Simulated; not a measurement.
# BaLiF3 (Pm-3m): V_F, q = −1, part 2 of 2

Aim: the structure, spin and electronic states of V_F in BaLiF3 (Pm-3m) with charge −1. The model is a cell of 80 host atoms with 1 F taken out.

Plane-wave PAW DFT, PBEsol; relaxation and single points of a defect supercell at fixed charge in a uniform background.

So far: The structure; Relaxing the atoms, PBEsol.

### 3. Single point on the relaxed structure

Level of this step: plane-wave PAW DFT, PBEsol; single point of a charged defect supercell on the structure relaxed with PBEsol.

The relaxed structure is kept and the sampling changed to a 2×2×2 shifted mesh. This run also reports how far each state near the gap is spread, and the spin density at the nuclei.

The sampling is now a 2×2×2 shifted mesh.

Input file qm1_M2.point/input.yaml:

```yaml
crystal:
  checkpoint: "../qm1_M2.relax.run"
  host: checkpoint
total_charge: -1
basis:
  ecutwfc: 420
  xc_grid: 2
hamiltonian:
  xc: pbesol
kpoints:
  mp_grid: { grid: [2, 2, 2], shift: [0.5, 0.5, 0.5] }
magnetization:
  spin_polarized: true
  initial_magnetization: 2
  spin_locking: { lock_magnetization: hard }
scf:
  occupations: { method: fermi_dirac, width: 0.01 }
  max_iter: 80
output:
  forces: true
  eigenvalues: true
  charged_corrections:
    epsilon: 2.69
    static_epsilon: 15.66
    defect_position: [0.5, 0.25, 0.75]
  eigenstates: { localisation: true }
  populations: true
  efg: {}
checkpoint:
  read: "../qm1_M2.relax.run"
  write: "../qm1_M2.point.run"
  compress: false
  write_wavefunctions: false
  write_every: 100000
```

The run is started by

```
$ dft run input.yaml --threads 4 --pin off --max-ram 7536MiB --backend cpu --events-out ev --progress --plain --runs-dir out
```

Numbers of over 12 decimals in the logs are rounded to 6 here.

Log:

```text
[...]
crystal.checkpoint: the structure is that of <dir>, a `relax` run, at its step 5: its result, under pbesol at a charge of -1 e; 79 atoms read, 0 with a starting moment; crystal.structure_sha256 for this input is
Ba: output.efg is read without spin–orbit coupling, which moves field gradients at and beside such atoms by some per cent and up to a factor of two; PAW files take it under magnetization.noncollinear and magnetization.spin_orbit
[...]
Crystal: 79 atoms, lattice volume = 992.541 Å³
Basis set: ecut = 420 eV, 19579 PW (Γ), exchange–correlation on 150×150×150 points (8 copies of the dense FFT grid, shifted against one another)
Bands: 349, of which v1, the nominal top of the filled ones, is band 269 counted from 1 (268 counted from 0)
Symmetry: 1 space group operations
[...]
k-points: 4 of 8 (time reversal used)
[...]
Starting moments: Σ|m| = 2 μB on 79 of 79 sites; this step starts from the density that it was given
[...]
SCF iter   8: F=-134802.574551 eV  HF=-134802.574551 eV  |F-HF|=1.19e-9  |Δ(HF+E_count)|=   3.55e-8  Δρ=4.46e-7 (↑4.46e-7 ↓3.91e-7)  dr2=6.71e-9  dr2_m=4.74e-10  M=2.000 μB ∫|m|=2.048 μB  ethr=1.86e-11  ⟨swp⟩=8.2  Hψ=11387  notcnv=0
SCF 1 converged in 8 iterations: F = -134802.574551 eV  dr2 = 6.71e-9
[...]
SCF converged after 8 iterations
Stability checked in part: among states of this total moment the steps that led to this state did not find it unstable. No probe was made; neither looks for a lower state of another moment (fixed_total_moment; see scf.lower_state_search)
Magnetization: 2.0000 μB (270.0000 up, 268.0000 down)
Absolute magnetization: 2.0573 μB (∫|ρ↑−ρ↓|, with the PAW one-centre terms)
[...]
Per-site moments (μB) at R_I (Å): [(0.018053, 1.153597), (0.017726, 1.152154), (9.948222099585147e-5, 0.815874), [... 76 left out ...]
Free energy (F): -134802.574551 eV
[...]
Internal energy: -134802.569788 eV  (E = F + TS)
E sigma→0 (E₀):  -134802.572169 eV
Entropy (-TS):   -0.004763 eV (-0.060 meV/atom)
Fermi energy:    11.843743 (↑ 12.066432, ↓ 8.271966) eV
[...]
--- Forces (eV/Å), atoms counted from 1 ---
  atom   1  Ba    -0.00109386    -0.00141851    -0.00116219
  atom   2  Ba     0.00239829    -0.00256675     0.00149162
  [... 5 atoms left out ...]
  atom   8  F      0.02152106     0.00258007    -0.02572638
  [... 5 atoms left out ...]
  atom  14  Li    -0.03774250    -0.00236898     0.00015424
  [... 25 atoms left out ...]
  atom  40  F      0.02046229    -0.02266605    -0.00159487
  [... 8 atoms left out ...]
  atom  49  F      0.02224596     0.02719757     0.00362602
  [... 3 atoms left out ...]
  atom  53  Li     0.03586483     0.00005206     0.00023501
  [... 2 atoms left out ...]
  atom  56  F     -0.02408347     0.00275799    -0.02644610
  atom  57  F     -0.02211679    -0.00398054     0.02433623
  atom  58  F     -0.02287887    -0.02938065    -0.00297927
  atom  59  F     -0.01995026     0.02563412     0.00157131
  [... 16 atoms left out ...]
  atom  76  F      0.02366456    -0.00118280     0.02749566
  [... 3 atoms left out ...]
  max |Σ_I F_I| component: 3.83e-6 eV/Å
--- PAW observables at the nuclei: V_zz in 10²¹ V/m², potentials from the cell's mean, atoms counted from 1 ---
  [... 14 lines on atoms farther from the defect left out ...]
  atom   8  F  V_zz =    -0.645391   η = 0.6898   by run symmetry: allowed
            electrostatic potential = -740.502046 V   contact ρ = 3109.080856 e/Å³   contact ρ_s (e/Å³): all electrons +0.148383, valence +0.165393
  [... 10 lines on atoms farther from the defect left out ...]
  atom  14  Li V_zz =    +0.034818   η = 0.0080   by run symmetry: allowed
[...]
atom  40  F  V_zz =    -0.647177   η = 0.6847   by run symmetry: allowed
[...]
atom  49  F  V_zz =    -0.644105   η = 0.6625   by run symmetry: allowed
[...]
atom  53  Li V_zz =    +0.034612   η = 0.0427   by run symmetry: allowed
[...]
atom  56  F  V_zz =    -0.644013   η = 0.6642   by run symmetry: allowed
[...]
atom  57  F  V_zz =    -0.647997   η = 0.6772   by run symmetry: allowed
[...]
atom  58  F  V_zz =    -0.643730   η = 0.6588   by run symmetry: allowed
[...]
atom  59  F  V_zz =    -0.647959   η = 0.6769   by run symmetry: allowed
[...]
atom  76  F  V_zz =    -0.642278   η = 0.6615   by run symmetry: allowed
[...]
--- Charged-cell corrections in eV (Makov–Payne, q = -1.000 e, ε = 2.690 of the electrons, 15.660 with the ions) ---
[...]
E_corr1          = +0.774985  (monopole, q²α_M/2εL)
  F Makov-Payne    = n/a  (the rows are of the electrons' constant alone; dft place-levels tells what screens the charge)
[...]
--- Band table (eV; the first three rows and the last of 8) ---
[...]
[... further k-points left out ...]
--- Löwdin populations: 79 sites ---
  site symbol       q [e]    m [muB]
     0     Ba      8.1548     0.0009
     1     Ba      8.1571     0.0033
  [... 5 atoms left out ...]
     7      F      7.7489     0.0058
  [... 5 atoms left out ...]
    13     Li      2.3859     0.1065
  [... 25 atoms left out ...]
    39      F      7.7489     0.0058
  [... 8 atoms left out ...]
    48      F      7.7489     0.0059
  [... 3 atoms left out ...]
    52     Li      2.3860     0.1066
  [... 2 atoms left out ...]
    55      F      7.7489     0.0059
    56      F      7.7489     0.0058
    57      F      7.7489     0.0059
    58      F      7.7489     0.0058
  [... 16 atoms left out ...]
    75      F      7.7489     0.0059
  [... 3 atoms left out ...]
  spilling = 0.011409 (of n_electrons = 538.000000)
```

The job ended after 2.7 min (4 threads of Intel Xeon Platinum 8124M at 3.00GHz (Skylake/Cascade Lake), shared host; peak memory 6.5 GiB).

In the SCF lines HF is the Harris–Foulkes energy and dr2 the Hartree energy of the density residual, in eV; the loop may stop once dr2 is under the threshold and the program's other checks hold. Hψ counts applications of the Hamiltonian.

Under PBEsol at a 2×2×2 shifted mesh the largest force component on this structure is 0.04 eV/Å.

From eigenstates.tsv, first k-point; energies on the run's zero. The participation number counts the atoms that a state is spread over, of 79; bands count from 0.

```csv
spin,band,energy (eV),occupation,participation,largest share on,share
down,262,4.790,1.00,42.1,F16,0.05
down,263,4.804,1.00,45.0,F64,0.03
down,264,4.817,1.00,42.0,F64,0.05
down,265,4.824,1.00,45.4,F6,0.03
down,266,4.905,1.00,47.7,F25,0.03
down,267,4.908,1.00,48.9,F50,0.03
down,268,11.626,0.00,29.1,Ba41,0.07
down,269,11.847,0.00,43.7,Ba51,0.04
down,270,12.148,0.00,31.0,Li14,0.08
down,271,13.011,0.00,30.8,Ba52,0.09
down,272,13.022,0.00,37.2,Ba52,0.06
up,265,4.822,1.00,45.2,F27,0.03
up,266,4.903,1.00,47.3,F25,0.03
up,267,4.906,1.00,48.5,F50,0.03
up,268,10.490,1.00,10.6,Li53,0.17
up,269,11.704,1.00,44.0,Ba1,0.03
up,270,11.803,1.00,45.6,Ba31,0.04
up,271,12.775,0.00,22.2,Ba52,0.12
up,272,12.808,0.00,26.7,Ba70,0.08
up,273,12.949,0.00,38.7,Ba22,0.05
up,274,12.957,0.00,37.4,Ba61,0.07
up,275,13.041,0.00,44.9,Ba60,0.04
```

Löwdin populations of the atoms near the centre, and their excess over far atoms of the same element, which can also hold differences between inequivalent host sites (the log counts sites from 0):

```csv
atom,distance from the centre (Å),electrons,excess
Li14,2.04,2.386,0.080
Li53,2.05,2.386,0.080
F8,2.78,7.749,0.002
F76,2.79,7.749,0.002
F40,2.79,7.749,0.002
F49,2.79,7.749,0.002
F58,2.79,7.749,0.002
F56,2.79,7.749,0.002
```

The largest moments in the atoms' spheres: Ba41 0.05, Ba70 0.05, Ba52 0.05, Ba12 0.05, Ba22 0.02, Ba61 0.02 μB.

Contact couplings A = (2/3) μ0 ge μB gN μN ρs / (2S h), for each element's most abundant magnetic isotope:

| atom | isotope | distance from the centre (Å) | contact spin density (e/Å³) | A (MHz) |
| --- | --- | --- | --- | --- |
| Ba41 | 137Ba | 2.81 | 1.96 | 72.6 |
| Ba70 | 137Ba | 2.82 | 1.95 | 72.3 |
| Ba52 | 137Ba | 2.81 | 1.95 | 72.2 |
| Ba12 | 137Ba | 2.81 | 1.94 | 71.7 |
| F64 | 19F | 5.60 | 0.196 | 61.2 |
| F15 | 19F | 5.60 | 0.167 | 52.2 |
| F59 | 19F | 2.80 | 0.148 | 46.3 |
| F8 | 19F | 2.78 | 0.148 | 46.3 |
| F40 | 19F | 2.79 | 0.148 | 46.2 |
| F57 | 19F | 2.80 | 0.148 | 46.2 |

From the caveats of place-levels on the PBEsol run of this state at a 2×2×2 shifted mesh, each cut to its opening words:

- charge −1 (2 μB): it parts from the run at its places by a charge that spreads by about 4.4 Å along one vector (1.6 Å or more is wide), by its potential at epsilon 2.69, taken [...]
- charge −1 (2 μB): its moments are held at its close (magnetization.spin_locking), by a field of 0.220 eV a Bohr magneton, and its energy and levels are of the state that this [...]

### 4. Results

```json
{
  "charge": "−1",
  "total moment": "2.00 μB, locked in the input",
  "energy over the lowest state of this charge, uncorrected": "0.47 eV",
  "energy gained in the first finished relaxation of this state as set up": "0.49 eV, from the randomly displaced start",
  "largest displacement from the ideal sites": "0.07 Å",
  "atoms nearest to the centre": "Li 2.04, Li 2.05, F 2.78, F 2.79, F 2.79, F 2.79, F 2.79, F 2.79, F 2.80, F 2.80, Ba 2.81, Ba 2.81, Ba 2.81, Ba 2.82 Å",
  "states at the filling edge": "filled in part"
}
```

**Reading.** At charge −1 the cell relaxes by 0.49 eV from its start (a figure that depends in part on that start) in its first finished relaxation; after the last one (PBEsol) atoms stand up to 0.07 Å from the ideal sites. place-levels (PBEsol) holds charge −1 at 0 μB (lowest) and 2 μB (0.45 eV over the lowest), and puts (0/−1) at 6.64 eV above the valence top, with a gap of 6.62 eV. Another run of this charge, with another spin or start, lies 0.47 eV lower under PBEsol at a 2×2×2 shifted mesh, so this is not the ground state. The energy fell by 0.492 eV from the randomly displaced start; against the sites as typed, Li14 ends farthest off, by 0.07 Å, once the mean shift is taken out. Under PBEsol at a 2×2×2 shifted mesh, some levels at the filling edge are filled in part, under a smearing of 0.01 eV. Limits: PBEsol makes the gap too small and tends to spread out bound carriers; spin–orbit coupling, which can matter with heavy atoms, is left out.

[Logs are printed without paths, hosts, clocks, repeated set-up lines and the standing remarks that a program may print on its own settings, such as how far it seeks lower states.]

[Hosts, paths, dates, database ids (printed as entryN), source tags and the programs' standing remarks are cut or masked in the printed files.]

[A defect's name tells the site on which it was built; relaxed atoms can leave that site.]

[For some hosts the program warned that the k-mesh of the response run may be too coarse for force constants and the static dielectric constant; such warnings are not shown here.]
